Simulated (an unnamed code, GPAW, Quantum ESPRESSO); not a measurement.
# Angle-resolved view of the (001) face of PtTe (12-atom slab), part 8 of 9

How far below the vacuum do the levels of the (001) face of PtTe (12-atom slab) lie, and where along the normal do they sit?

What experiments report for this system:
- Band energy, surface band crossing at M-bar relative to Fermi level: -1.4 eV (ARPES, 11 eV laser, curvature analysis; crystal cleaved in vacuum; 7 K; very weak surface-band feature, read from a curvature plot and assigned by comparison with theory). “Electronic and topological properties of the van der Waals layered superconductor PtTe”, 2022, arxiv:2203.06655.

unnamed code, Quantum ESPRESSO 7.5 and GPAW 26.7.0; DFT, LDA, plane-wave PAW, default files, scalar-relativistic (the session's first sound run).

So far, work function, upper face (eV): step 3 (relaxing the atoms, LDA) 4.73; step 4 (bands by layer, LDA) 4.79; step 5 (with spin–orbit coupling, LDA spin-orbit) 4.78; step 8 (Quantum ESPRESSO: planar potential) 4.82.

### 11. The same cell in GPAW

This step: DFT, LDA, PAW datasets of GPAW, plane waves, scalar-relativistic (GPAW 26.7.0).

GPAW, with its own PAW datasets and plane waves, is a further check on the main run's cell.

run.py

```python
import json
import numpy as np
from ase import Atoms
from ase.parallel import paropen
from gpaw import GPAW, PW, FermiDirac, Mixer, MixerDif, setup_paths

atoms = Atoms(['Te', 'Pt', 'Pt', 'Te', 'Te', 'Pt', 'Pt', 'Te', 'Te', 'Pt', 'Pt', 'Te'],
              cell=[[3.963132, 0.0, 0.0], [-1.981566, 3.432173, 0.0], [0.0, 0.0, 30.238755]],
              scaled_positions=[[0.666667, 0.333333, 0.779051], [0.333333, 0.666667, 0.739794], [-0.0, -0.0, 0.692469], [0.666667, 0.333333, 0.65253], [0.333333, 0.666667, 0.564763], [0.0, 0.0, 0.524451], [0.666667, 0.333333, 0.475549], [0.333333, 0.666667, 0.435237], [0.0, 0.0, 0.34747], [0.666667, 0.333333, 0.307531], [0.333333, 0.666667, 0.260206], [0.0, 0.0, 0.220949]],
              pbc=(True, True, True))
params = dict(mode=PW(420),
              xc='LDA',
              kpts={'size': (12, 12, 1), 'gamma': True},
              occupations=FermiDirac(0.02),
              nbands=-15,
              maxiter=200,
              txt='gs.txt',
              mixer=Mixer(0.05, 8, 80))
atoms.calc = calc = GPAW(**params)
atoms.get_potential_energy()
ef = calc.get_fermi_level()
nk, ns = len(calc.get_ibz_k_points()), calc.get_number_of_spins()
out = dict(free=atoms.get_potential_energy(force_consistent=True), ef=ef, nel=calc.get_number_of_electrons(), cell=atoms.cell[:], frac=atoms.get_scaled_positions(wrap=False),
           eig=[[calc.get_eigenvalues(k, s) for k in range(nk)] for s in range(ns)], forces=atoms.get_forces(apply_constraint=False))
out['v'] = calc.get_electrostatic_potential().mean(axis=(0, 1))
out['site_potential'] = calc.get_atomic_electrostatic_potentials()
dos = calc.dos(shift_fermi_level=False)
e = ef + np.arange(-30, 12, 0.05)
out['e'], out['dos'] = e - ef, dos.raw_dos(e, width=0.12)
kpts = [[0.333333, 0.333333, 0.0], [0.3125, 0.3125, 0.0], [0.291667, 0.291667, 0.0], [0.270833, 0.270833, 0.0], ..., [0.354167, 0.291667, 0.0]]  # list cut here
bands = calc.fixed_density(kpts=kpts, symmetry='off', txt='bands.txt', convergence={'bands': -3})
out['band_e'] = [[bands.get_eigenvalues(k, s) for k in range(len(kpts))] for s in range(ns)]
bands.write('bands.gpw', mode='all')
with paropen('out.json', 'w') as f:
    json.dump(out, f, default=lambda a: a.tolist())
```

Run with:

```
OMP_NUM_THREADS=1 mpirun -n 4 gpaw python run.py > run.log
```

Numbers of over 12 decimals in the logs are rounded to 6 here.

The log of the run:

```text
__  _  _
 | _ |_)|_||  |
 |__||  | ||/\| - 26.7.0

units:  Angstrom and eV
cores:  4
OpenMP: True

Versions:

Paths:

Git-hashes:

OMP_NUM_THREADS: 1

Environment variables:
  GPAW_CPUPY:          False
  GPAW_DEBUG:          False
  GPAW_MPI_BACKEND:    cgpaw
  GPAW_MPI_OPTIONS:    None
  GPAW_NO_C_EXTENSION: False
  GPAW_NO_GPU_MPI:     False
  GPAW_TRACE:          False
  GPAW_USE_GPUS:       False

Input parameters:
  mode=PW(ecut=420.0),
  kpts=MonkhorstPack(size=(12, 12, 1), gamma=True),
  maxiter=200,
  mixer=Pulay(name='pulay', nmaxold=8, beta=0.05, weight=80, sigma=0.015, g_ss=None),
  nbands=-15,
  occupations=Occupations(name='fermi-dirac', width=0.02, fixmagmom=False),
  xc=XC(name='LDA')

Diagonalizing LCAO Hamiltonian
Converting LCAO to pw mode

             Te
         Pt

       Pt
             Te

         Te

       Pt
             Pt
         Te

       Te
             Pt
         Pt

       Te

Atoms  # Å, Bohr magnetons
|    | symbol |         x |        y |         z |    initial magnetic moments |
|----|--------|-----------|----------|-----------|-----------------------------|
|  0 |     Te |  1.981568 | 1.144057 | 23.557532 | ( 0.0000,  0.0000,  0.0000) |
|  1 |     Pt | -0.000002 | 2.288116 | 22.370450 | ( 0.0000,  0.0000,  0.0000) |
|  2 |     Pt |  0.000000 | 0.000000 | 20.939400 | ( 0.0000,  0.0000,  0.0000) |
|  3 |     Te |  1.981568 | 1.144057 | 19.731695 | ( 0.0000,  0.0000,  0.0000) |
|  4 |     Te | -0.000002 | 2.288116 | 17.077730 | ( 0.0000,  0.0000,  0.0000) |
|  5 |     Pt |  0.000000 | 0.000000 | 15.858745 | ( 0.0000,  0.0000,  0.0000) |
|  6 |     Pt |  1.981568 | 1.144057 | 14.380010 | ( 0.0000,  0.0000,  0.0000) |
|  7 |     Te | -0.000002 | 2.288116 | 13.161025 | ( 0.0000,  0.0000,  0.0000) |
|  8 |     Te |  0.000000 | 0.000000 | 10.507060 | ( 0.0000,  0.0000,  0.0000) |
|  9 |     Pt |  1.981568 | 1.144057 |  9.299355 | ( 0.0000,  0.0000,  0.0000) |
| 10 |     Pt | -0.000002 | 2.288116 |  7.868305 | ( 0.0000,  0.0000,  0.0000) |
| 11 |     Te |  0.000000 | 0.000000 |  6.681223 | ( 0.0000,  0.0000,  0.0000) |

Unit cell  # Å
| periodic |         x |        y |         z |   lengths |     angles |
|----------|-----------|----------|-----------|-----------|------------|
|      yes |  3.963132 | 0.000000 |  0.000000 |  3.963132 |  90.000000 |
|      yes | -1.981566 | 3.432173 |  0.000000 |  3.963132 |  90.000000 |
|      yes |  0.000000 | 0.000000 | 30.238755 | 30.238755 | 120.000000 |

Number of symmetries: 1
Symmetry operations  # r_c * U_cc + t_c -> r_c
|   | kind |            matrix            |
|---|------|------------------------------|
| 0 |  E   |  1, 0, 0,  0, 1, 0,  0, 0, 1 |

BZ-sampling:
  Number of BZ points: 144
  Number of IBZ points: 74

  Monkhorst-Pack size: [12, 12, 1]
  Monkhorst-Pack shift: [0.041667, 0.041667, 0.0]

K-points  # in reciprocal-cell coordinates
|     |                                coordinates |     weight |
|-----|--------------------------------------------|------------|
|   0 | ( -0.00000000,  -0.00000000,   0.00000000) | 0.00694444 |
|   1 | ( -0.00000000,   0.08333333,   0.00000000) | 0.01388889 |
|   2 | ( -0.00000000,   0.16666667,   0.00000000) | 0.01388889 |
|   3 | ( -0.00000000,   0.25000000,   0.00000000) | 0.01388889 |
|   4 | ( -0.00000000,   0.33333333,   0.00000000) | 0.01388889 |
|   5 | ( -0.00000000,   0.41666667,   0.00000000) | 0.01388889 |
|   6 | ( -0.00000000,   0.50000000,   0.00000000) | 0.00694444 |
|   7 | (  0.08333333,  -0.41666667,   0.00000000) | 0.01388889 |
|   8 | (  0.08333333,  -0.33333333,   0.00000000) | 0.01388889 |
|   9 | (  0.08333333,  -0.25000000,   0.00000000) | 0.01388889 |
| ... |                                            |            |
|  73 | (  0.50000000,   0.50000000,   0.00000000) | 0.00694444 |

Plane wave coefficients: 8141
Cutoff: 420.0 eV

Spin-components: 1 (collinear spins)
Bands:           81
Projectors:      66
Spin-degeneracy: 2
Datatype:        complex128

  Storage: CPU
  Wave functions: 780_754_464 bytes (195_188_616 per core)
  Projectors: 308_446_208 bytes (77_111_552 per core)

Parallelization:
  kpt:    4
  domain: 1
  band:   1

Density:
  Valence electrons: 132.0
  Components: 1
  Grid points: [ 20  20 144]
  Charge: 0.0  # |e|

Potential:
  Grid points: [ 20  20 144]

species:
  Te:
    name:    Tellurium
    Z:       52.0
    valence: 6
    core:    46
    charge:  0.0  # [|e|]
    file:    Te.LDA.gz
    compensation charges:
      type: gauss
      rc: 0.36  # [Å]
      lmax: 2
    cutoffs:
      filter: 2.09  # [Å]
      core: 3.17  # [Å]
    projectors
    | kind |    occ | energy [eV] | rcut [Å] |
    |------|--------|-------------|----------|
    |   5s |  2.000 |     -15.337 |    1.180 |
    |   5p |  4.000 |      -6.113 |    1.196 |
    |    s |        |      11.875 |    1.180 |
    |    p |        |      21.098 |    1.196 |
    |    d |        |       0.000 |    1.238 |

    Using partial waves for Te as LCAO basis

  Pt:
    name:    Platinum
    Z:       78.0
    valence: 16
    core:    62
    charge:  0.0  # [|e|]
    file:    Pt.LDA.gz
    compensation charges:
      type: gauss
      rc: 0.41  # [Å]
      lmax: 2
    cutoffs:
      filter: 2.26  # [Å]
      core: 2.26  # [Å]
    projectors
    | kind |    occ | energy [eV] | rcut [Å] |
    |------|--------|-------------|----------|
    |   6s |  1.000 |      -5.930 |    1.307 |
    |   5p |  6.000 |     -56.318 |    1.371 |
    |   6p |  0.000 |      -0.962 |    1.371 |
    |   5d |  9.000 |      -6.387 |    1.307 |
    |    s |        |      21.281 |    1.307 |
    |    d |        |      20.825 |    1.307 |

    Using partial waves for Pt as LCAO basis

Reference energy: -4108405.470072  # eV

eigensolver:
  PPCG
  Converge bands: occupied
  niter=2

density mixing:
  Pulay-Mixer
  Linear mixing parameters: 0.05
  Old densities: 8
  Fourier metric: weight=80, sigma=0.015

occupation numbers:
  Fermi-Dirac:
    width: 0.0200  # eV

poisson solver:
  ecut: 3360.0  # eV

xc functional:
  name: None

convergence criteria:
- Maximum [total energy] change in last 3 cyles: 0.0005 eV / valence electron
- Maximum integral of absolute [dens]ity change: 0.0001 electrons / valence electron
- Maximum integral of absolute [eigenst]ate change: 4e-08 eV^2 / valence electron
maximum number of iterations: 200

SCF iterations
|iter     |      energy | eigst |  dens |
|---------|-------------|-------|-------|
|iter:   1|  -77.113925 | +0.36 |       |
|iter:   2|  -76.772332 | -1.37 | -1.19 |
|iter:   3|  -75.152891 | -1.62 | -1.21 |
|iter:   4|  -74.831733 | -2.43 | -1.44 |
|iter:   5|  -74.746235 | -3.16 | -1.58 |
|iter:   6|  -74.561717 | -2.72 | -1.64 |
|iter:   7|  -74.500892 | -3.11 | -1.82 |
|iter:   8|  -74.427686 | -2.86 | -1.95 |
|iter:   9|  -74.411824 | -3.29 | -2.25 |
|iter:  10|  -74.408974c| -4.33 | -2.48 |
|iter:  11|  -74.405548c| -4.26 | -2.59 |
|iter:  12|  -74.405068c| -4.56 | -2.94 |
|iter:  13|  -74.405078c| -5.42 | -3.27 |
|iter:  14|  -74.405124c| -5.61 | -3.34 |
|iter:  15|  -74.405124c| -6.36 | -3.50 |
|iter:  16|  -74.405123c| -6.87 | -3.54 |
|iter:  17|  -74.405156c| -6.23 | -3.58 |
|iter:  18|  -74.405165c| -6.79 | -3.78 |
|iter:  19|  -74.405179c| -6.61 | -3.87 |
|iter:  20|  -74.405180c| -7.04 | -4.09c|
|iter:  21|  -74.405180c| -7.80c| -4.35c|

Converged in 21 steps
Energy contributions relative to reference atoms: (reference = -4108405.470072)

Energy contributions:
  Kinetic:           1.144753
  Coulomb:          -7.896141
  Zero:             -3.398898
  External:          0.000000
  Xc:              -64.252605
  Entropy:          -0.004579
  Spinorbit:         0.000000
  ----------------------------
  Free energy:     -74.407469
  Extrapolated:    -74.405180

dipole moment: (-30.582401, -53.004290, -0.002610)  # |e|*Ang

Fermi level: 3.788
Eigenvalues  # (at kpt = [-0.000, -0.000, 0.000])
| band index |      eig [eV] | occ [0-2] |
|------------|---------------|-----------|
|          0 |       -49.114 |     2.000 |
|        ... |               |           |
|         51 |         1.868 |     2.000 |
|         52 |         1.874 |     2.000 |
|         53 |         1.874 |     2.000 |
|         54 |         2.101 |     2.000 |
|         55 |         2.106 |     2.000 |
|         56 |         2.140 |     2.000 |
|         57 |         2.497 |     2.000 |
|         58 |         3.173 |     2.000 |
|         59 |         4.080 |     0.000 |
|         60 |         4.521 |     0.000 |
|         61 |         4.521 |     0.000 |
|         62 |         4.759 |     0.000 |
|         63 |         4.759 |     0.000 |
|         64 |         5.025 |     0.000 |
|         65 |         5.025 |     0.000 |
|         66 |         5.283 |     0.000 |
|        ... |               |           |
|         80 |         9.096 |     0.000 |

No gap
No difference between direct/indirect transitions

Forces  # eV/Ang
|        x |        y |        z |
|----------|----------|----------|
| -0.00003 | -0.00001 | -0.05706 |  # Te   0
|  0.00004 | -0.00015 |  0.00848 |  # Pt   1
|  0.00000 |  0.00012 |  0.01634 |  # Pt   2
| -0.00001 |  0.00006 | -0.04230 |  # Te   3
|  0.00001 | -0.00008 | -0.21054 |  # Te   4
| -0.00000 | -0.00011 | -0.27345 |  # Pt   5
| -0.00003 |  0.00014 |  0.27399 |  # Pt   6
|  0.00003 |  0.00005 |  0.21079 |  # Te   7
|  0.00001 | -0.00006 |  0.04219 |  # Te   8
| -0.00003 | -0.00010 | -0.01619 |  # Pt   9
|  0.00003 |  0.00011 | -0.00842 |  # Pt  10
| -0.00001 |  0.00004 |  0.05701 |  # Te  11

  Init:     7.766  # ╸
  Forces:   3.086  #

Max RSS: 706.805  # MiB
```

Numbers from this step:

- free energy: -74.4075 eV
- Fermi energy: 3.788 eV
- work function, upper face: 4.819 eV
- work function, lower face: 4.819 eV
- DOS at the Fermi level: 4.441 states/eV/cell

A(k,E), total over k along the path and E. Zero: Fermi level.

Values in eV⁻¹, 12 rows by 16 columns, each cell a mean:
```
 0.1  0.6  1.6  2.1  2.3  1.5  0.5  0.8  1.6  0.9  0.7  0.7  0.8  1.6  1.1  0.2
 3.0  2.3  1.7  1.4  0.4  1.3  2.1  1.8  1.1  1.7  2.2  2.0  2.0  1.4  2.1  2.8
 2.1  2.5  1.8  2.0  2.6  3.4  4.4  4.3  3.5  3.3  2.7  2.3  2.2  2.1  1.9  1.8
 2.3  1.8  1.8  2.4  3.8  4.7  3.8  3.9  4.1  2.6  2.4  2.5  2.6  2.8  2.2  2.0
 0.8  1.4  2.5  3.3  4.1  4.6  5.2  5.0  4.6  3.8  1.9  1.2  0.9  0.3  0.6  0.8
 3.2  2.6  3.2  4.2  2.6  2.2  1.2  1.6  2.2  3.5  4.6  2.9  2.2  3.2  3.7  3.3
 6.9  7.7  8.1  6.0  7.9  8.3  9.3  8.8  8.2  6.7  6.1  7.4  7.7  6.1  6.5  6.8
 8.7  8.8  6.5  6.9  3.7  3.8  5.2  4.9  2.9  4.3  5.6  8.8 11.2 11.7 10.3  8.7
 6.8  7.2  7.3  6.6  6.2  3.2  1.2  1.7  4.3  8.0 10.6  9.0  7.4  6.1  5.5  7.1
 7.2  7.0  8.0  8.5  8.8 10.1  9.7  9.9  9.7  7.2  5.6  4.9  5.2  6.8  7.9  7.6
 5.5  5.5  4.4  4.6  4.5  4.3  4.4  4.2  4.5  4.8  5.1  4.3  4.2  4.8  5.1  5.4
 0.1  0.2  0.2  0.2  0.1  0.2  0.4  0.4  0.2  0.1  0.3  0.8  1.0  0.5  0.2  0.1
```
Columns: k along the path (Å⁻¹) from 0 to 2.50; rows upwards: E (eV) from -7.7 to 5.7.

Peaks of A(k,E) at the labelled points: for each region the eleven nearest the zero at most, each over 6 % of that point's highest, and the highest may be left out; weight and spread sum the levels within three half widths or 0.3 eV, so near peaks share levels. Peaks of the spectral function, the first 40 of 99 rows:

```
point  weight on  E (eV)  A (1/eV)  weight near the peak  rms spread of levels (eV)
    K      total   -2.94     9.888                     3                      0.049
    K      total   -2.86     15.05                     4                      0.146
    K      total   -2.56     20.84                     8                        0.2
    K      total   -2.34     20.65                     9                      0.199
    K      total   -2.08     17.41                     6                      0.133
    K      total   -1.32     17.29                     6                      0.127
    K      total    -1.1     16.34                     6                      0.127
    K      total   -0.72     18.46                     3                      0.013
    K      total    1.28     7.818                     3                      0.067
    K      total    1.42     13.32                     3                      0.067
    K      total    3.06     12.59                     2                          0
    K        top    -3.4     1.959                 0.999                      0.087
    K        top   -2.94     1.505                 0.434                       0.05
    K        top   -2.86     2.182                 0.784                      0.166
    K        top   -2.56     4.703                 1.385                      0.177
    K        top   -2.34     2.889                 1.555                        0.2
    K        top    -2.1     2.849                 0.853                      0.127
    K        top   -1.32     3.042                 1.218                      0.118
    K        top    -1.1     4.117                 1.218                      0.118
    K        top   -0.72     2.455                 0.383                      0.012
    K        top    1.42     3.145                 0.518                      0.029
    K        top    3.06     3.187                 0.508                          0
    K     middle   -3.38     7.925                 1.753                      0.101
    K     middle   -2.94      2.57                 0.798                      0.048
    K     middle   -2.86     3.972                 0.851                      0.091
    K     middle   -2.56     1.611                 1.729                      0.233
    K     middle   -2.34     6.713                 2.137                      0.165
    K     middle   -2.06     5.359                 1.973                      0.141
    K     middle   -1.32      5.68                 1.256                      0.096
    K     middle    -1.1     1.892                 1.256                      0.096
    K     middle   -0.72     5.694                  0.94                      0.013
    K     middle    1.28     4.337                 0.793                      0.049
    K     middle    3.06     1.371                 0.215                          0
    Γ      total   -1.92     38.64                     9                      0.118
    Γ      total   -1.68     18.93                     9                      0.118
    Γ      total    -1.3     6.881                     1                          0
    Γ      total   -0.62     6.544                     1                          0
    Γ      total     0.3     6.586                     1                          0
    Γ      total    0.74      13.4                     4                      0.119
    Γ      total    0.98     13.53                     6                      0.206
```

The planar mean, electrostatic potential oscillates, so the rows of the table below give means over windows of 1 Å about each position, cut where the curve ends. Its maxima inside the range that stand out by 2 % of the span (Å: eV): 7.3: -10.5, 8.6: -5.02, 9.9: -10.1, 11.9: 2.25, 13.9: -9.90, 15.1: -4.26, 16.4: -9.90, 18.4: 2.25, 20.4: -10.1, 21.6: -5.02, 22.9: -10.5. Its minima: 6.7: -16.4, 7.8: -12.8, 9.3: -12.8, 10.5: -16.3, 13.2: -16.2, 14.3: -12.6, 16.0: -12.6, 17.0: -16.2, 19.7: -16.3, 20.9: -12.8, 22.5: -12.8, 23.5: -16.4.

From the Fermi level. Planar mean, electrostatic potential against z; means over each step:

```
z (Å)  planar mean, electrostatic potential (eV)
    0                                       4.82
    1                                       4.82
    2                                       4.82
    3                                       4.82
    4                                       4.78
    5                                       4.14
    6                                      -3.78
    7                                      -13.3
    8                                      -10.3
    9                                      -9.11
   10                                      -12.4
   11                                      -7.26
   12                                      0.973
   13                                      -12.0
   14                                      -11.3
   15                                      -6.74
   16                                      -11.0
   17                                      -13.3
   18                                     -0.795
   19                                      -3.29
   20                                      -13.3
   21                                      -10.6
   22                                      -8.66
   23                                      -12.5
   24                                      -7.98
   25                                       3.50
   26                                       4.74
   27                                       4.81
   28                                       4.82
   29                                       4.82
   30                                       4.82
```

The DOS has structure finer than the step of the table below, so its rows give means over 0.5 eV, whole bins alone (the curve runs from -14.6 to 4.2 eV). Peaks (eV: height): -11.70: 12.1, -5.10: 17.6, -2.50: 20.6, -1.80: 23.4, -0.20: 7.53, 1.70: 7.63.

The DOS by E, zero at the Fermi level; means over each step:

E (eV), DOS (states/eV/cell) and a bar:
```
    -14.0        0.0 
    -13.5        0.2 
    -13.0        1.6 ###
    -12.5        3.6 ######
    -12.0        8.5 ##############
    -11.5        9.7 ################
    -11.0        0.3 
    -10.5        0.0 
    -10.0        0.0 
     -9.5        0.0 
     -9.0        0.0 
     -8.5        0.0 
     -8.0        0.0 
     -7.5        0.0 
     -7.0        0.2 
     -6.5        7.1 ###########
     -6.0       10.3 #################
     -5.5       11.7 ###################
     -5.0       16.5 ##########################
     -4.5       14.4 #######################
     -4.0       14.5 #######################
     -3.5       13.8 ######################
     -3.0       11.2 ##################
     -2.5       18.0 #############################
     -2.0       18.7 ##############################
     -1.5       14.2 #######################
     -1.0        7.3 ############
     -0.5        6.8 ###########
      0.0        5.7 #########
      0.5        4.8 ########
      1.0        3.6 ######
      1.5        5.8 #########
      2.0        5.9 #########
      2.5        4.7 ########
      3.0        4.9 ########
      3.5        3.6 ######
```

Levels are drawn here with a half width of 0.05 eV, so heights of A(k,E) don't compare between steps with other widths.

[end of part 8 of 9]

[Logs are printed without paths, hosts, clocks, repeated set-up lines and the standing remarks that a program may print on its own settings, such as how far it seeks lower states.]

[Hosts, paths, dates, database ids (printed as entryN), source tags and the programs' standing remarks are cut or masked in the printed files.]

[Maps of the electrostatic potential energy from the unnamed code leave out the sawtooth potential of an applied field or a dipole correction, so their vacuum need not be flat; work functions include it.]
